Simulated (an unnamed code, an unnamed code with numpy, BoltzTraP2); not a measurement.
**What limits the mobility in C (Diamond)**

Estimate the carrier mobilities of C (Diamond) from masses, dielectric constants, phonons and deformation potentials.

Method: DFT PBEsol, scalar-relativistic, plane waves, PAW, in the unnamed code.

The experiments to compare with:

“Damage-free highly efficient plasma-assisted polishing of a 20-mm square large mosaic single crystal diamond substrate” (2020, pmc:7655941) reports for C, diamond, by confocal micro-Raman, 532 nm excitation (mosaic (100) single crystal grown by microwave plasma CVD with nitrogen addition, plasma-assisted polished area): Raman mode (first-order diamond Raman line (zone-centre optical phonon), average …) 1332.9 cm⁻¹ [average over several points on polished mosaic CVD crystal; slightly shifted and …].

## (1) The starting structure

It takes space group Fd-3m (No. 227, cubic). Conventional cell: a = 3.567 Å, b = 3.567 Å, c = 3.567 Å, α = 90.00°, β = 90.00°, γ = 90.00°. C has 4 C at 1.54 Å nearest.

## (2) Run at the given cell

The cell keeps its given size, so that the results do not carry the functional's error in volume. Symmetry or small forces leave the ions in place.

Input file input.yaml:

```yaml
crystal:
  lattice:
    - [0.0, 1.78337, 1.78337]
    - [1.78337, 0.0, 1.78337]
    - [1.78337, 1.78337, 0.0]
  atoms:
    - { symbol: C, position: [0.5, 0.5, 0.5] }
    - { symbol: C, position: [0.75, 0.75, 0.75] }
kpoints:
  mp_grid: { grid: [12, 12, 12] }
hamiltonian:
  xc: pbesol
scf:
  occupations: { method: gaussian, width: 0.02 }
output:
  forces: true
  stress: true
  eigenvalues: true
  populations: true
  write_density: true
  write_potential: true
  elf: true
  volumetric_format: npy
```

Run with:

```console
$ dft run input.yaml --threads 4 --pin off --max-ram 9216MiB --backend cpu --events-out ev --progress --plain --runs-dir out
```

Numbers of over 12 decimals in the logs are rounded to 6 here.

Output:

```text
Engine: dft, x86_64-unknown-linux-gnu
Pseudopotentials: kind: paw
Pseudopotential: C, paw, valence charge 4, recommended cutoff 420 eV (normal), C.paw
Functional definition: PBEsol
  exchange = pbesol_x
  correlation = pbesol_c
Crystal: 2 atoms, lattice volume = 11.344 Å³
[...]
k-point 1: bands = ["-8.0389", "12.0540", "12.9634", "12.9634", "19.2557", "19.2557", "19.5491", "26.7588"]
  k-point 2: bands = ["-7.4630", "9.5120", "12.2568", "12.2568", "20.1763", "20.1763", "20.6383", "27.2061"]
  k-point 71: bands = ["1.3311", "1.3311", "4.8734", "4.8734", "23.7490", "23.7490", "25.5758", "25.5758"]
--- Löwdin populations: 2 sites ---
  site symbol       q [e]
     0      C      3.9872
     1      C      3.9872
  spilling = 0.003212 (of n_electrons = 8.000000)
[key lines of the parts left out:]
SCF converged after 6 iterations
Free energy (F): -493.334133 eV
Fermi energy:    15.310175 eV
P = ⅓ Tr σ = -4.8003 GPa (-48.003 kbar)
```

Elapsed: 0.27 s, on 4 threads of Intel Xeon Platinum 8559C (Emerald Rapids), shared host; peak memory 0.32 GiB; 0.61 s of CPU time.

This step gave:

```yaml
free_energy: -493.3341 eV
pressure: -4.800 GPa
energy_per_atom: -246.6671 eV
volume_per_atom: 5.672 Å³
vbm_k: 0, 0, 0
cbm_k: 0, 0.3333, 0.3333
gap_on_the_ground_state_mesh: 4.040 eV
direct_gap_on_the_ground_state_mesh: 5.540 eV
```

At this level the gap is 4.04 eV on the k-mesh of the self-consistent run, which can miss the band edges.

## (3) Effective masses

The curvature is taken from levels at small steps around each extremum, in 13 directions and at two step lengths.

input.yaml, the sections that differ from step 2:

```yaml
scf:
  occupations: { method: gaussian, width: 0.01 }
  n_extra_bands: 8
output:
  eigenvalues: true
  eigenstates:
    kpoints:
      - [0.0, 0.367020809, 0.367020809]
      - [0.0, 0.369291466, 0.369291466]
      - [0.002270657, 0.367020809, 0.369291466]
      - [0.002270657, 0.369291466, 0.367020809]
      - [0.001605597, 0.368626406, 0.370232003]
      - [-0.001605597, 0.368626406, 0.367020809]
      - [0.001605597, 0.370232003, 0.368626406]
      - [-0.001605597, 0.367020809, 0.368626406]
      [... 98 more points cut here ...]
checkpoint:
  read: start.run
  write: ck
  compress: false
  write_wavefunctions: false
  write_every: 100000
# crystal, kpoints, hamiltonian: as in step 2
```

Output:

```text
Warning: checkpoint.read: basis.xc_grid differs: saved 2, current 1 (points along each axis for each point of the dense box; where the key is left out runs that use forces, runs that use the stress, dielectric runs by a finite field, finite-displacement phonons, runs of phonons.displacement_patterns under a GGA or a meta-GGA, phonons by method: dfpt, dielectric runs by the response, runs on support functions, runs on [...]
[...]
Fermi energy:    15.310201 eV
[...]
--- Band table (eV; the first three rows and the last of 72) ---
  k-point 0: bands = [-8.2317, 13.2901, 13.2901, 13.2901, 18.8301, 18.8301, 18.8301, 26.6025, ... 4 higher]
  k-point 1: bands = [-8.0389, 12.0540, 12.9634, 12.9634, 19.2557, 19.2557, 19.5491, 26.7588, ... 4 higher]
  k-point 2: bands = [-7.4630, 9.5120, 12.2568, 12.2568, 20.1763, 20.1763, 20.6383, 27.2061, ... 4 higher]
  k-point 71: bands = [1.3311, 1.3311, 4.8734, 4.8734, 23.7490, 23.7490, 25.5758, 25.5758, ... 4 higher]
[key lines of the parts left out:]
SCF converged after 6 iterations
Free energy (F): -493.334133 eV
```

Elapsed: 0.37 s, on 4 threads; peak memory 0.3 GiB; 0.9 s of CPU time.

Numbers from this step:

- gap: 4.008 eV
- least direct gap at the extrema: 5.54 eV

Principal masses from central differences at 0.008 and 0.03 1/Å; none where several bands meet, where no mass tensor could be fitted or where the gap at the point is too small for a parabola. Band extrema:

| band | point | k1 | k2 | k3 | valleys in the zone | degeneracy | E - E_VBM (eV) | direct gap there (eV) | m1 (m_e) | m2 (m_e) | m3 (m_e) | DOS mass of one valley (m_e) | conductivity mass (m_e) | non-parabolicity (1/eV) |
| --- | --- | --- | --- | --- | --- | --- | --- | --- | --- | --- | --- | --- | --- | --- |
| conduction | Γ-X 0.73 | 0 | 0.367 | 0.367 | 6 | 1 | 4.008 | 9.716 | 0.286 | 0.286 | 1.61 | 0.51 | 0.395 | - |
| valence | Γ | 0 | 0 | 0 | 1 | 3 | 0 | 5.54 | - | - | - | - | - | - |

The refined gap is 4.008 eV, 32 meV under the value on the ground-state mesh, which misses an extremum. The valence top is threefold here, which spin–orbit coupling would split.

## (4) Deformation potentials

Levels of different cells share no zero. Differences between bands need none; single edges are taken against the potential at the nuclei.

This step: DFT PBEsol, scalar-relativistic, plane waves, PAW (unnamed code with numpy post-processing).

This step gave:

* bulk modulus: 432.1 GPa
* conduction volume potential: -0.645 eV, from the electrostatic potential at the nuclei
* valence volume potential: 1.635 eV, from the electrostatic potential at the nuclei
* C11: 1046 GPa
* C12: 125.2 GPa
* C44: 558.6 GPa
* shear deformation potential b: -5.02 eV (Bir-Pikus, valence band at Γ)
* shear deformation potential d: -1.784 eV (Bir-Pikus, valence band at Γ)
* Ξu of the Δ valleys: 23.70 eV, Herring-Vogt Xi_u of that conduction valley
* effective acoustic potentials: 14.58, 7.79 eV, electrons and holes, as the scattering model takes them: the volume part, with a shear part where a uniaxial potential or b and d were obtained; below cubic symmetry the r.m.s. over the strain directions that were run, each counted once
* volume deformation potential of the gap: -2.28 eV, dE_gap/dlnV
* pressure coefficient of the gap: 5.3 meV/GPa

Central differences at +-0.005; hydro per unit volume strain; trig: xy = yz = xz; mean over a degenerate set; potential at the nuclei: smooth potential under a Gaussian of 0.2 Å, mean over atoms; neither reference gives absolute potentials. Deformation, by row:

```
strain        band     point  kx (Å⁻¹)  ky (Å⁻¹)  kz (Å⁻¹)  dE/d(strain), from the electrostatic potential at the nuclei (eV)  the same from the deepest semicore band (eV)  lowest branch less the mean (eV)  highest branch less the mean (eV)
 hydro  conduction  Γ-X 0.73     1.293         0         0                                                             -0.645                                             -                                 -                                  -
 hydro     valence         Γ         0         0         0                                                              1.635                                             -                                 0                                  0
    zz  conduction  Γ-X 0.73     1.293         0         0                                                             -8.543                                             -                                 -                                  -
    zz  conduction  Γ-X 0.73         0         0     1.293                                                              15.16                                             -                                 -                                  -
    zz     valence         Γ         0         0         0                                                              1.638                                             -                            -10.04                               5.02
  trig  conduction  Γ-X 0.73     1.293         0         0                                                              0.071                                             -                                 -                                  -
  trig     valence         Γ         0         0         0                                                             -0.105                                             -                            -6.181                              3.091
```

One per cent more volume, by uniform scaling, moves the gap of 4.01 eV by -23 meV.

## (5) Linear response at Γ

The response to fields and displacements at Γ gives ε∞, the Born charges and the optical modes.

This step: DFT PBEsol, scalar-relativistic, plane waves, PAW (unnamed code).

input.yaml, the sections that differ from step 3:

```yaml
scf:
  occupations: { method: fixed }
output:
  eigenvalues: true
phonons:
  method: dfpt
  dielectric: true
  rigid_motions: translations
# crystal, kpoints, hamiltonian: as in step 3
# checkpoint: removed
```

Output:

```text
[...]
Crystal: 2 atoms, lattice volume = 11.344 Å³
Basis set: ecut = 420 eV, 229 PW (Γ), exchange–correlation on 40×40×40 points (8 copies of the dense FFT grid, shifted against one another)
Bands: 8, of which v1, the nominal top of the filled ones, is band 4 counted from 1 (3 counted from 0)
Symmetry: 48 space group operations
k-points: 280 of 1728 (irreducible under 4 space group operations, time reversal used)
[...]
ω (cm⁻¹)  modes    IR ((D/Å)²/amu)
       1291.99      3             0.0000
  optical modes at Γ + LO–TO along q̂ = [1.0000, 0.0000, 0.0000]:
      ω (cm⁻¹)  modes    IR ((D/Å)²/amu)
       1291.99      3             0.0000
  optical modes at Γ + LO–TO along q̂ = [0.0000, 1.0000, 0.0000]:
      ω (cm⁻¹)  modes    IR ((D/Å)²/amu)
       1291.99      3             0.0000
  optical modes at Γ + LO–TO along q̂ = [0.0000, 0.0000, 1.0000]:
      ω (cm⁻¹)  modes    IR ((D/Å)²/amu)
       1291.99      3             0.0000
[key lines of the parts left out:]
SCF converged after 6 iterations
Free energy (F): -493.334133 eV
Fermi energy:    13.290111 eV
```

Wall time 4.3 s (4 threads); peak memory 0.5 GiB.

Numbers from this step:

```yaml
gamma_frequencies: 0, 0, 0, 1292, 1292, 1292 cm⁻¹ (negative: imaginary), no LO-TO term
point_group: m-3m
```

ε∞:

```
5.89 0.00 0.00
0.00 5.89 0.00
0.00 0.00 5.89
```

ε₀ (ions relaxed, fixed cell):

```
5.89 0.00 0.00
0.00 5.89 0.00
0.00 0.00 5.89
```

The Born charge (rows field, columns displacement) vanishes on all sites.

Transverse modes. No line of the infrared spectrum has any intensity.

No LO-TO term; unit eigenvectors of the mass-weighted matrix. Modes at Γ:

```csv
mode,frequency (cm⁻¹),symmetry
1,0.0,T1u
2,0.0,T1u
3,0.0,T1u
4,1292.0,T2g
5,1292.0,T2g
6,1292.0,T2g
```

Displacements in mode 5 (1292.0 cm⁻¹), the largest set to 1:
```
C1   0.00  0.00  1.00
C2   0.00  0.00 -1.00
```

The ions add nothing to the dielectric constant, as no mode carries a dipole.

## (6) Models fed with these numbers

The masses and dielectric data now enter closed formulas: Feynman's polaron for polar coupling, and, with the potentials and the stiffness, relaxation times for acoustic, polar and impurity scattering.

This step: DFT PBEsol, scalar-relativistic, plane waves, PAW (unnamed code with numpy post-processing).

This step gave:

```
electron hydrogenic level : 155 meV, effective-mass donor or acceptor, conductivity mass and static constant
electron bohr radius      : 7.89 Å
hole hydrogenic level     : 171 meV, effective-mass donor or acceptor, conductivity mass and static constant
hole bohr radius          : 7.14 Å
Wannier exciton binding   : 81.4, 81.4 meV, with eps_inf and with eps_static
```

Parabolic valleys, relaxation times added by rate. Electrons at 300 K, model:

```
n = N_ionised (cm^-3)  mobility (cm²/Vs)  |S| (uV/K)  conductivity (S/cm)  power factor (uW/cm K²)
              1.00e15               2030        1124                0.326                    0.412
              1.00e16               1560         949                  2.5                     2.25
              1.00e17                822         790                 13.2                     8.22
              1.00e18                297         624                 47.5                     18.5
              1.00e19                135         406                  217                     35.7
              1.00e20                138         173                 2200                     65.8
```

Parabolic valleys, relaxation times added by rate. Holes at 300 K, model:

```csv
n = N_ionised (cm^-3),mobility (cm²/Vs),|S| (uV/K),conductivity (S/cm),power factor (uW/cm K²)
1.00e15,5910,1073,0.947,1.09
1.00e16,3510,912,5.63,4.68
1.00e17,1260,759,20.1,11.6
1.00e18,328,579,52.6,17.6
1.00e19,129,350,206,25.3
1.00e20,87.5,135,1400,25.6
```

300 K, model. The mobility by carriers; values in cm²/Vs:

| carriers (cm^-3) | electron, mobility | hole, mobility |
| --- | --- | --- |
| 1.0e15 | 2030 | 5910 |
| 1.0e16 | 1560 | 3510 |
| 1.0e17 | 822 | 1260 |
| 1.0e18 | 297 | 328 |
| 1.0e19 | 135 | 129 |
| 1.0e20 | 138 | 87.5 |

Models at n = N_ionised = 1e16 cm^-3; no intervalley or optical deformation scattering. Table of electron mobility by temperature; values in cm²/Vs:

| temperature (K) | acoustic | impurity | total |
| --- | --- | --- | --- |
| 100 | 11700 | 4070 | 2390 |
| 150 | 6370 | 6440 | 2360 |
| 200 | 4140 | 9020 | 2100 |
| 300 | 2250 | 14700 | 1560 |
| 400 | 1460 | 21000 | 1160 |
| 500 | 1050 | 27700 | 898 |
| 700 | 632 | 42500 | 583 |

Models at n = N_ionised = 1e16 cm^-3; no intervalley or optical deformation scattering. Hole mobility against temperature; values in cm²/Vs:

| temperature (K) | acoustic | impurity | total |
| --- | --- | --- | --- |
| 100 | 39300 | 3640 | 2980 |
| 150 | 21400 | 5750 | 3660 |
| 200 | 13900 | 8060 | 3840 |
| 300 | 7560 | 13100 | 3510 |
| 400 | 4910 | 18700 | 2960 |
| 500 | 3510 | 24700 | 2460 |
| 700 | 2120 | 37900 | 1730 |

Formulas: α = (e²/4πε₀ħ)(1/ε∞ − 1/ε₀)√(m/2ħω) with the density-of-states mass of one valley; Feynman's variational v and w at temperature (Ōsaka), with Hellwarth's mobility on the conductivity mass; acoustic rate ∝ D² kT g(E)/C; Brooks–Herring impurities; elastic rates added at each energy, and the polar term solved with its in-scattering on Rode's ladder of energies E ± ħω; hydrogenic level 13.6 eV · m/ε₀² on the conductivity mass.

The models took:

| Item | Value |
| --- | --- |
| masses from | DFT PBEsol, scalar-relativistic, plane waves, PAW  |
| coupling from | DFT PBEsol, scalar-relativistic, plane waves, PAW  |
| ε∞ | 5.885  |
| ε static | 5.885  |
| longitudinal modulus | 1124 GPa |
| potential reference | electrostatic potential at the nuclei  |
| electron DOS mass | 0.51 m_e, one valley and band |
| electron conductivity mass | 0.395 m_e |
| electron valleys or bands | 6  |
| electron deformation potential | 14.58 eV (0.5 at least) |
| hole DOS mass | 0.49 m_e, one valley and band |
| hole conductivity mass | 0.436 m_e |
| hole valleys or bands | 3  |
| hole deformation potential | 7.79 eV (0.5 at least) |

## (7) Results

```
electron mobility, model, 300 K, 1e17 cm⁻³ : 822 cm²/Vs
hole mobility, model, 300 K, 1e17 cm⁻³     : 1260 cm²/Vs
electron hydrogenic level                  : 155 meV, effective-mass donor or acceptor, conductivity mass and static constant
electron bohr radius                       : 7.89 Å
hole hydrogenic level                      : 171 meV, effective-mass donor or acceptor, conductivity mass and static constant
hole bohr radius                           : 7.14 Å
Wannier exciton binding                    : 81.4, 81.4 meV, with eps_inf and with eps_static
```

For electrons at 300 K and 1e16 cm⁻³ the acoustic scattering limits the model's mobility. For holes at 300 K and 1e16 cm⁻³ the acoustic scattering limits the model's mobility. The crystal has no polar mode, so only acoustic and impurity scattering are counted; intervalley and optical deformation scattering would lower the mobility. These are closed-form models on parabolic, isotropic bands, good for trends. They leave out intervalley, optical deformation and piezoelectric scattering, so where polar coupling is weak the mobilities can be several times too high, for holes up to ten times. Semilocal functionals usually give gaps that are too small, and light masses that are too light along with them. The cell is held at the given size, where this functional leaves a pressure of -4.8 GPa; gaps, masses and elastic constants belong to that cell. Without spin–orbit coupling the valence top is threefold; the coupling would split off one band and change the heavy-hole masses.

Calculation against experiment:

```
                                      quantity  measured         PBEsol
Raman mode, first-order diamond Raman … (cm⁻¹)    1332.9  1292 (-3.1 %)
```

Measured values from pmc:7655941 (2020).

How well it matches: The Raman mode is off by -3.1 %: fair agreement. The grades are ours: good and fair within 3 and 7 % for the Raman mode. 1 further measured lines are left out: they lack a usable label, or no computed mode of their label or degeneracy could be paired (by label, or within 15 % without labels). Zero-point motion and thermal motion are not in the computed Raman mode.

[Launcher and loader lines and one remark on files are left out of these logs.]

[Logs are printed without paths, hosts, clocks, repeated set-up lines and the standing remarks that a program may print on its own settings, such as how far it seeks lower states.]

[Hosts, paths, dates, database ids (printed as entryN), source tags and the programs' standing remarks are cut or masked in the printed files.]
